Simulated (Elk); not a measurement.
**RbBr (Fm-3m): optical spectra by all-electron TDDFT kernels and BSE**

Wanted: ε₂ and ε(0) of RbBr (Fm-3m) at five levels, with cost.

Main program and level: Elk 11.2.3 (patched build); PBE with a scissors shift, linear response and BSE, all-electron APW+lo.

The database entry behind the starting cell differs from later determinations by our own check (about 0.5 % short), so it need not match the best structure at ambient conditions.

**1. Starting point**

Symmetry: Fm-3m, No. 225, cubic system. Conventional cell: a = 6.854 Å, b = 6.854 Å, c = 6.854 Å, α = 90.00°, β = 90.00°, γ = 90.00°. Rb has 6 Br at 3.43 Å nearest. Nearest to Br lie 6 Rb at 3.43 Å. Farther neighbours and most contacts between anions are not listed.

Structure file:

```cif
data_structure
_symmetry_space_group_name_H-M 'Fm-3m'
_symmetry_Int_Tables_number 225
_cell_length_a 6.8540
_cell_length_b 6.8540
_cell_length_c 6.8540
_cell_angle_alpha 90.000
_cell_angle_beta 90.000
_cell_angle_gamma 90.000
_cell_volume 321.98
loop_
_atom_site_label
_atom_site_type_symbol
_atom_site_symmetry_multiplicity
_atom_site_Wyckoff_symbol
_atom_site_fract_x
_atom_site_fract_y
_atom_site_fract_z
_atom_site_occupancy
Rb1 Rb 4 a 0.00000 0.00000 0.00000 1
Br1 Br 4 b 0.50000 0.00000 0.00000 1
```

The cell and positions come from the Crystallography Open Database and are kept as given unless a step says otherwise.

**2. Ground state**

elk.in

```
tasks
  0

xctype
  20

rgkmax
  8.5

gmaxvr
  18.0

lmaxapw
  10

lmaxo
  8

nxlo
  2

lorbcnd
  .true.

autolinengy
  .true.

tshift
  .false.

ngridk
  6 6 6

swidth
  0.0005

maxscl
  80

sppath
  './'

avec
  0.0000000000 6.4760914291 6.4760914291
  6.4760914291 0.0000000000 6.4760914291
  6.4760914291 6.4760914291 -0.0000000000

atoms
  2
  'Rb.in'
  1
  0.0000000000 0.0000000000 0.0000000000
  'Br.in'
  1
  0.5000000000 0.5000000000 0.5000000000
```

Launch:

```console
OMP_NUM_THREADS=4 elk > log
```

Numbers of over 12 decimals in the logs are rounded to 6 here.

What it wrote:

```text
┌─────────────────────────┐
│ Elk code version 11.2.3 │
└─────────────────────────┘

All units are atomic (Hartree, Bohr, etc.)

┌─────────────────────────────────────────────────┐
│ Ground-state run starting from atomic densities │
└─────────────────────────────────────────────────┘

Lattice vectors :
   0.000000000       6.476091429       6.476091429
   6.476091429       0.000000000       6.476091429
   6.476091429       6.476091429      -0.000000000

Reciprocal lattice vectors :
 -0.4851062849      0.4851062849      0.4851062849
  0.4851062849     -0.4851062849      0.4851062849
  0.4851062849      0.4851062849     -0.4851062849

Unit cell volume      :    543.2114431
Brillouin zone volume :   0.4566365760

Muffin-tin inner radius fraction :   0.1000000000E-01

Nuclei treated as point charges

Species : 1 (Rb)
 parameters loaded from : Rb.in
 name : rubidium
 nuclear charge    :   -37.00000000
 electronic charge :    37.00000000
 atomic mass :    155798.2686
 muffin-tin radius :    2.600000000
 number of radial points in muffin-tin :   1193
 inner part over the whole radius :   0.9947532429E-02
 number on inner part of muffin-tin    :    847
 approximate nuclear radius :   0.7999050501E-04
 number of mesh points to nuclear radius :    413
 atomic positions (lattice), magnetic fields (Cartesian) :
  1 :   0.00000000  0.00000000  0.00000000    0.00000000  0.00000000  0.00000000

Species : 2 (Br)
 parameters loaded from : Br.in
 name : bromine
 nuclear charge    :   -35.00000000
 electronic charge :    35.00000000
 atomic mass :    145656.0816
 muffin-tin radius :    2.400000000
 number of radial points in muffin-tin :    993
 inner part over the whole radius :   0.9934012010E-02
 number on inner part of muffin-tin    :    703
 approximate nuclear radius :   0.7858070945E-04
 number of mesh points to nuclear radius :    344
 atomic positions (lattice), magnetic fields (Cartesian) :
  1 :   0.50000000  0.50000000  0.50000000    0.00000000  0.00000000  0.00000000

Total number of atoms per unit cell :    2
Total muffin-tin volume :    131.5280124
 ratio of muffin-tin to unit cell volume :   0.2421304155

Spin treatment :
 spin-unpolarised

Number of Bravais lattice symmetries :   48
Number of crystal symmetries         :   48
Crystal has inversion symmetry
Real symmetric eigensolver will be used

k-point grid :      6     6     6
k-point offset :    0.000000000       0.000000000       0.000000000
k-point set is reduced with full crystal symmetry group
Total number of k-points :       16

Muffin-tin radius times maximum |G+k| :    8.500000000
 using average radius
Maximum |G+k| for APW functions       :    3.400000000
Maximum (1/2)|G+k|²                   :    5.780000000
Maximum |G| for potential and density :    18.00000000
Constant for pseudocharge density :   12
 order of it for each species :   19  19
[...]
│ Loop number : 1 │
└─────────────────┘

Energies :
 Fermi                       :    -0.120698
 sum of occupied eigenvalues :     -3273.7248624905
 electron kinetic            :      5739.8046160003
 core electron kinetic       :      5464.9866305516
 Coulomb                     :     -11135.221483158
 Coulomb potential           :     -8753.1633425683
 nuclear-nuclear             :     -568.07182824367
 electron-nuclear            :     -12388.596690930
 Hartree                     :      1821.4470360156
 Madelung                    :     -6758.6398118740
 xc potential                :     -260.36613592253
 exchange                    :     -189.75491779449
 correlation                 :     -3.535511
 electron entropic           :    -0.10582363364733E-11
 total energy                :     -5588.7072957385

Difference between fixed linearisation and Fermi energies (dlefe) :  -0.1475194262

Density of states at Fermi energy :   0.1999059819E-06
 (states/Hartree/unit cell)

Estimated indirect band gap :   0.1779002172
 from k-point 1 to k-point 1
Estimated direct band gap   :   0.1779002172
 at k-point 1

Charges :
 core                        :    46.00000000
 valence                     :    26.00000000
 interstitial                :    3.017403250
 muffin-tins (core leakage)
  species : 1 (Rb)
   atom 1                    :    35.34092730     (  0.9257853027E-04)
  species : 2 (Br)
   atom 1                    :    33.64166945     (  0.2264196775E-04)
 total in muffin-tins        :    68.98259675
 total calculated charge     :    71.99987750
 total charge                :    72.00000000
 error                       :   0.1224953119E-03

[... loops left out ...]

┌──────────────────┐
│ Loop number : 15 │
└──────────────────┘

Energies :
 Fermi                       :     0.82373333044674E-02
 sum of occupied eigenvalues :     -3265.4146542991
 electron kinetic            :      5738.9950190508
 core electron kinetic       :      5464.2199879186
 Coulomb                     :     -11134.023684192
 Coulomb potential           :     -8752.8397235228
 nuclear-nuclear             :     -568.07182824367
 electron-nuclear            :     -12386.253520772
 Hartree                     :      1820.3016648233
 Madelung                    :     -6757.6038224308
 xc potential                :     -251.56994982712
 exchange                    :     -189.69581040889
 correlation                 :     -3.535317
 electron entropic           :    -0.10409398236026E-11
 total energy                :     -5588.2597921368

Difference between fixed linearisation and Fermi energies (dlefe) :  -0.1745903642

Density of states at Fermi energy :   0.1999044248E-06
 (states/Hartree/unit cell)

Estimated indirect band gap :   0.1605956128
 from k-point 1 to k-point 1
Estimated direct band gap   :   0.1605956128
 at k-point 1

Charges :
 core                        :    46.00000000
 valence                     :    26.00000000
 interstitial                :    3.065972160
 muffin-tins (core leakage)
  species : 1 (Rb)
   atom 1                    :    35.40405134     (  0.9270931105E-04)
  species : 2 (Br)
   atom 1                    :    33.52997650     (  0.2297224252E-04)
 total in muffin-tins        :    68.93402784
 total calculated charge     :    71.99987648
 total charge                :    72.00000000
 error                       :   0.1235178490E-03

┌──────────────────────────────┐
│ Self-consistent loop stopped │
└──────────────────────────────┘

Wrote STATE.OUT
```

Run time: 14 s. Hardware: 4 threads of Arm Neoverse V1, shared host; peak memory 0.23 GiB; 39 s of CPU time.

Gap 4.37 eV, least direct gap 4.37 eV on this mesh.

**3. TB09 potential**

The TB09 potential is fitted to give wider gaps than a GGA at the cost of a density functional; the difference of the two least direct gaps sets the scissors shift.

Edit elk.in of step 2 so:

```diff
@@ -4,3 +4,3 @@
 xctype
-  20
+  100 208 12
 
@@ -18,9 +18,3 @@
 
-nxlo
-  2
-
 lorbcnd
-  .true.
-
-autolinengy
   .true.
@@ -37,3 +31,12 @@
 maxscl
-  80
+  35
+
+mixtype
+  3
+
+epspot
+  1.e-5
+
+epsengy
+  1.0
```

Launch:

```console
OMP_NUM_THREADS=4 elk > log
```

What it wrote:

```text
┌─────────────────────────┐
│ Elk code version 11.2.3 │
└─────────────────────────┘

All units are atomic (Hartree, Bohr, etc.)

┌─────────────────────────────────────────────────┐
│ Ground-state run starting from atomic densities │
└─────────────────────────────────────────────────┘

Lattice vectors :
   0.000000000       6.476091429       6.476091429
   6.476091429       0.000000000       6.476091429
   6.476091429       6.476091429      -0.000000000

Reciprocal lattice vectors :
 -0.4851062849      0.4851062849      0.4851062849
[...]
valence                     :    26.00000000
 interstitial                :    2.820699773
 muffin-tins (core leakage)
  species : 1 (Rb)
   atom 1                    :    35.48534790     (  0.8641494521E-04)
  species : 2 (Br)
   atom 1                    :    33.69395233     (  0.2083754292E-04)
 total in muffin-tins        :    69.17930023
 total calculated charge     :    71.99988344
 total charge                :    72.00000000
 error                       :   0.1165600535E-03

Tran-Blaha '09 constant c :    1.357625724

┌──────────────────────────────┐
│ Self-consistent loop stopped │
└──────────────────────────────┘

Wrote STATE.OUT
[key lines of the parts left out:]
total energy                :     -5394.6204436599
```

The job ended after 55 s (4 threads; peak memory 0.27 GiB).

Gap 6.88 eV, least direct gap 6.88 eV on this mesh. The potential's own target was not met, but the gap had settled. The shift taken is 2.513 eV.

**4. Shifted mesh for spectra**

Spectra converge faster on a mesh shifted off the symmetry points, so the states are solved again there.

Edit elk.in of step 3 so:

```diff
@@ -4,3 +4,3 @@
 xctype
-  100 208 12
+  20
 
@@ -18,3 +18,9 @@
 
+nxlo
+  2
+
 lorbcnd
+  .true.
+
+autolinengy
   .true.
@@ -25,3 +31,3 @@
 ngridk
-  6 6 6
+  4 4 4
 
@@ -31,12 +37,9 @@
 maxscl
-  35
+  80
 
-mixtype
-  3
+vkloff
+  0.05 0.15 0.25
 
-epspot
-  1.e-5
-
-epsengy
-  1.0
+nempty
+  10
```

Launch:

```console
OMP_NUM_THREADS=4 elk > log
```

What it wrote:

```text
┌─────────────────────────┐
│ Elk code version 11.2.3 │
└─────────────────────────┘

All units are atomic (Hartree, Bohr, etc.)

┌─────────────────────────────────────────────────┐
│ Ground-state run starting from atomic densities │
└─────────────────────────────────────────────────┘

Lattice vectors :
   0.000000000       6.476091429       6.476091429
   6.476091429       0.000000000       6.476091429
   6.476091429       6.476091429      -0.000000000

Reciprocal lattice vectors :
 -0.4851062849      0.4851062849      0.4851062849
[...]
Charges :
 core                        :    46.00000000
 valence                     :    26.00000000
 interstitial                :    3.065941403
 muffin-tins (core leakage)
  species : 1 (Rb)
   atom 1                    :    35.40404315     (  0.9270906228E-04)
  species : 2 (Br)
   atom 1                    :    33.53001545     (  0.2297235008E-04)
 total in muffin-tins        :    68.93405860
 total calculated charge     :    71.99987675
 total charge                :    72.00000000
 error                       :   0.1232478552E-03

┌──────────────────────────────┐
│ Self-consistent loop stopped │
└──────────────────────────────┘

Wrote STATE.OUT
[key lines of the parts left out:]
total energy                :     -5588.2597790305
```

Wall time 36 s (4 threads); peak memory 0.25 GiB.

Gap 4.45 eV, least direct gap 4.45 eV on this mesh.

**5. Independent particles**

The simplest spectrum: a sum over transitions, no local fields.

Edit elk.in of step 4 so:

```diff
@@ -1,3 +1,4 @@
 tasks
-  0
+  120
+  121
 
@@ -33,8 +34,2 @@
 
-swidth
-  0.0005
-
-maxscl
-  80
-
 vkloff
@@ -44,2 +39,20 @@
   10
+
+swidth
+  0.00551
+
+scissor
+  0.09235
+
+gmaxrf
+  2.5
+
+wplot
+  317 100 0
+  0.0 0.5837
+
+optcomp
+  1 1
+  2 2
+  3 3
```

Launch:

```console
OMP_NUM_THREADS=4 elk > log
```

What it wrote:

```text
┌─────────────────────────────────┐
│ Elk code version 11.2.3 started │
└─────────────────────────────────┘

Info(readinput): the functional depends on the density's gradient
 muffin-tin radial points multiplied by    2.00000
 (not where nrmtscf is given)

┌────────────────────┐
│ Current task : 120 │
└────────────────────┘

Info(genpmat): 1 of 64 k-points
Info(genpmat): 3 of 64 k-points
[... further progress lines ...]

Info(writepmat):
 momentum matrix elements written to file PMAT.OUT

┌────────────────────┐
│ Current task : 121 │
└────────────────────┘
Info(dielectric): 1 of 64 k-points
Info(dielectric): 2 of 64 k-points
[... further progress lines ...]

Info(dielectric):
 dielectric tensor written to EPSILON_ij.OUT
 optical conductivity written to SIGMA_ij.OUT
 for components
  i = 1, j = 1
  i = 2, j = 2
  i = 3, j = 3

┌──────────────────┐
│ Elk code stopped │
└──────────────────┘
```

It took 2 s on 4 threads; peak memory 0.18 GiB.

ε(0) = 2.41, tallest peak 4.01 at 11.62 eV.

**6. RPA with local fields**

Local fields come in through the Hartree kernel.

Edit elk.in of step 5 so:

```diff
@@ -1,4 +1,3 @@
 tasks
-  120
-  121
+  320
 
@@ -47,3 +46,3 @@
 gmaxrf
-  2.5
+  1.5
 
@@ -57,2 +56,5 @@
   3 3
+
+fxctype
+  1
```

Launch:

```console
OMP_NUM_THREADS=4 elk > log
```

What it wrote:

```text
┌─────────────────────────────────┐
│ Elk code version 11.2.3 started │
└─────────────────────────────────┘

Info(readinput): the functional depends on the density's gradient
 muffin-tin radial points multiplied by    2.00000
 (not where nrmtscf is given)

┌────────────────────┐
│ Current task : 320 │
└────────────────────┘
Info(tddftlr): 1 of 64 k-points
Info(tddftlr): 2 of 64 k-points
[... further progress lines ...]

Info(tddftlr):
 Dielectric tensor written to EPSILON_TDDFT_ij.OUT
 Inverse written to EPSINV_TDDFT_ij.OUT
 Macroscopic part written to EPSM_TDDFT_ij.OUT
 for components
  i = 1, j = 1
  i = 2, j = 2
  i = 3, j = 3

 Faraday angle parameters Δδ and Δβ written to FARADAY.OUT
 MOKE Kerr angle written to KERR_TDDFT.OUT
 Magnetic linear dichroism (MLD) spectrum written to MLD.OUT

 Note that the q-vector is zero and therefore the head of the
 tensor is a 3 × 3 matrix and the wings are 3 × ngrf matrices

┌──────────────────┐
│ Elk code stopped │
└──────────────────┘
```

Wall time 7.6 s (4 threads); peak memory 0.19 GiB; 29 s of CPU time.

ε(0) = 2.11, tallest peak 2.85 at 12.43 eV.

**7. Bootstrap kernel**

The bootstrap kernel is long-ranged and tied to the screening, and can bind an exciton.

Edit elk.in of step 6 so:

```diff
@@ -58,3 +58,3 @@
 fxctype
-  1
+  210
```

Launch:

```console
OMP_NUM_THREADS=4 elk > log
```

What it wrote:

```text
┌─────────────────────────────────┐
│ Elk code version 11.2.3 started │
└─────────────────────────────────┘

Info(readinput): the functional depends on the density's gradient
 muffin-tin radial points multiplied by    2.00000
 (not where nrmtscf is given)

┌────────────────────┐
│ Current task : 320 │
└────────────────────┘
Info(tddftlr): 1 of 64 k-points
Info(tddftlr): 2 of 64 k-points
[... further progress lines ...]
Info(tddftlr): done 10 bootstrap iterations
 head of matrix v⁻¹⸍² f_xc v⁻¹⸍² :   0.2855141558
  multiplied by -4π gives α :   -3.587876698
Info(tddftlr): done 20 bootstrap iterations
 head of matrix v⁻¹⸍² f_xc v⁻¹⸍² :   0.2853821490
  multiplied by -4π gives α :   -3.586217851

Info(tddftlr):
 Dielectric tensor written to EPSILON_TDDFT_ij.OUT
 Inverse written to EPSINV_TDDFT_ij.OUT
 Macroscopic part written to EPSM_TDDFT_ij.OUT
 for components
  i = 1, j = 1
  i = 2, j = 2
  i = 3, j = 3

 Faraday angle parameters Δδ and Δβ written to FARADAY.OUT
 MOKE Kerr angle written to KERR_TDDFT.OUT
 Magnetic linear dichroism (MLD) spectrum written to MLD.OUT

 Note that the q-vector is zero and therefore the head of the
 tensor is a 3 × 3 matrix and the wings are 3 × ngrf matrices

┌──────────────────┐
│ Elk code stopped │
└──────────────────┘
```

The job ended after 7.8 s (4 threads; peak memory 0.19 GiB).

ε(0) = 2.48, tallest peak 4.62 at 7.97 eV.

**8. Adiabatic LDA kernel**

A local kernel lacks the 1/q² term that binds excitons in a solid.

Edit elk.in of step 7 so:

```diff
@@ -58,3 +58,3 @@
 fxctype
-  210
+  3
```

Launch:

```console
OMP_NUM_THREADS=4 elk > log
```

What it wrote:

```text
┌─────────────────────────────────┐
│ Elk code version 11.2.3 started │
└─────────────────────────────────┘

Info(readinput): the functional depends on the density's gradient
 muffin-tin radial points multiplied by    2.00000
 (not where nrmtscf is given)

┌────────────────────┐
│ Current task : 320 │
└────────────────────┘
Info(tddftlr): 1 of 64 k-points
Info(tddftlr): 2 of 64 k-points
[... further progress lines ...]

Info(tddftlr):
 Dielectric tensor written to EPSILON_TDDFT_ij.OUT
 Inverse written to EPSINV_TDDFT_ij.OUT
 Macroscopic part written to EPSM_TDDFT_ij.OUT
 for components
  i = 1, j = 1
  i = 2, j = 2
  i = 3, j = 3

 Faraday angle parameters Δδ and Δβ written to FARADAY.OUT
 MOKE Kerr angle written to KERR_TDDFT.OUT
 Magnetic linear dichroism (MLD) spectrum written to MLD.OUT

 Note that the q-vector is zero and therefore the head of the
 tensor is a 3 × 3 matrix and the wings are 3 × ngrf matrices

┌──────────────────┐
│ Elk code stopped │
└──────────────────┘
```

It took 11 s on 4 threads; peak memory 0.2 GiB.

ε(0) = 2.20, tallest peak 3.29 at 12.38 eV.

**9. Inverse dielectric matrix**

The static inverse dielectric matrix screens the electron-hole attraction in the next steps.

Edit elk.in of step 8 so:

```diff
@@ -1,3 +1,3 @@
 tasks
-  320
+  180
 
@@ -46,3 +46,3 @@
 gmaxrf
-  1.5
+  2.5
 
@@ -56,5 +56,2 @@
   3 3
-
-fxctype
-  3
```

Launch:

```console
OMP_NUM_THREADS=4 elk > log
```

What it wrote:

```text
┌─────────────────────────────────┐
│ Elk code version 11.2.3 started │
└─────────────────────────────────┘

Info(readinput): the functional depends on the density's gradient
 muffin-tin radial points multiplied by    2.00000
 (not where nrmtscf is given)

┌────────────────────┐
│ Current task : 180 │
└────────────────────┘

Info(epsinv): 1 of 8 q-points
Info(epsinv): 2 of 8 q-points
[... further progress lines ...]

Info(writeepsinv):
 inverse RPA dielectric function, ϵ⁻¹(G,G',q,w), written to EPSINV.OUT

┌──────────────────┐
│ Elk code stopped │
└──────────────────┘
```

Wall time 2.1 min (4 threads); peak memory 0.19 GiB; 8.1 min of CPU time.

**10. BSE**

Light makes an electron and a hole together. The Bethe-Salpeter equation adds their screened attraction and their exchange, in a window of bands around the gap.

Edit elk.in of step 9 so:

```diff
@@ -1,3 +1,5 @@
 tasks
-  180
+  185
+  186
+  187
 
@@ -57,2 +59,8 @@
 
+nvbse
+  3
+
+ncbse
+  3
+
 sppath
```

Launch:

```console
OMP_NUM_THREADS=4 elk > log
```

What it wrote:

```text
┌─────────────────────────────────┐
│ Elk code version 11.2.3 started │
└─────────────────────────────────┘

Info(readinput): the functional depends on the density's gradient
 muffin-tin radial points multiplied by    2.00000
 (not where nrmtscf is given)

┌────────────────────┐
│ Current task : 185 │
└────────────────────┘

Info(writehmlbse): setting up BSE Hamiltonian matrix
Info(hmlxbse): 1 of 64 k-points
Info(hmlxbse): 2 of 64 k-points
[... further progress lines ...]

Info(writehmlbse): BSE Hamiltonian matrix written to HMLBSE.OUT

┌────────────────────┐
│ Current task : 186 │
└────────────────────┘
Info(writeevbse): diagonalising the BSE Hamiltonian matrix

Info(writeevbse):
 BSE eigenvectors and eigenvalues written to EVBSE.OUT
 BSE eigenvalues written to EIGVAL_BSE.OUT

┌────────────────────┐
│ Current task : 187 │
└────────────────────┘

Info(dielectric_bse):
 dielectric tensor written to EPSILON_BSE_ij.OUT
 for components
  i = 1, j = 1
  i = 2, j = 2
  i = 3, j = 3

┌──────────────────┐
│ Elk code stopped │
└──────────────────┘
```

Elapsed: 60 s, on 4 threads; peak memory 0.21 GiB.

ε(0) = 1.84, tallest peak 4.06 at 7.11 eV; lowest state 5.787 eV.

The ε₂, BSE has structure finer than the step of the table below, so its rows give means over 0.5 eV, whole bins alone (the curve runs from 0 to 15.8 eV). Peaks (eV: height): 5.81: 3.98, 6.61: 4.01, 7.11: 4.06, 8.72: 1.84, 10.07: 2.00.

Broadening 0.15 eV; scissors 2.51 eV from TB09; shifted mesh; transition window only; mean of xx, yy and zz. Limits: finite bands, cutoff and mesh; exciton not shown settled in the k mesh. The ε₂, BSE by photon energy; means over each step:

photon energy (eV), ε₂, BSE and a bar:
```
      0.5       0.00 
      1.0       0.01 
      1.5       0.01 
      2.0       0.01 
      2.5       0.02 
      3.0       0.02 
      3.5       0.04 
      4.0       0.05 #
      4.5       0.09 #
      5.0       0.21 ##
      5.5       1.28 #############
      6.0       2.14 ######################
      6.5       2.60 ##########################
      7.0       2.98 ##############################
      7.5       1.62 ################
      8.0       1.56 ################
      8.5       1.38 ##############
      9.0       1.19 ############
      9.5       0.72 #######
     10.0       1.53 ###############
     10.5       0.99 ##########
     11.0       0.46 #####
     11.5       0.14 #
     12.0       0.05 #
     12.5       0.03 
     13.0       0.02 
     13.5       0.02 
     14.0       0.01 
     14.5       0.01 
     15.0       0.01 
     15.5       0.01
```

(Part 1 of 2 ends here.)

[Paths, hosts, dates, memory and timing lines, banners, echoed tables and standing remarks are left out of the program output.]

[Logs are printed without paths, hosts, clocks, repeated set-up lines and the standing remarks that a program may print on its own settings, such as how far it seeks lower states.]

[Runs of the session that timed out or met a known fault of the program may be left out.]

[Hosts, paths, dates, database ids (printed as entryN), source tags and the programs' standing remarks are cut or masked in the printed files.]
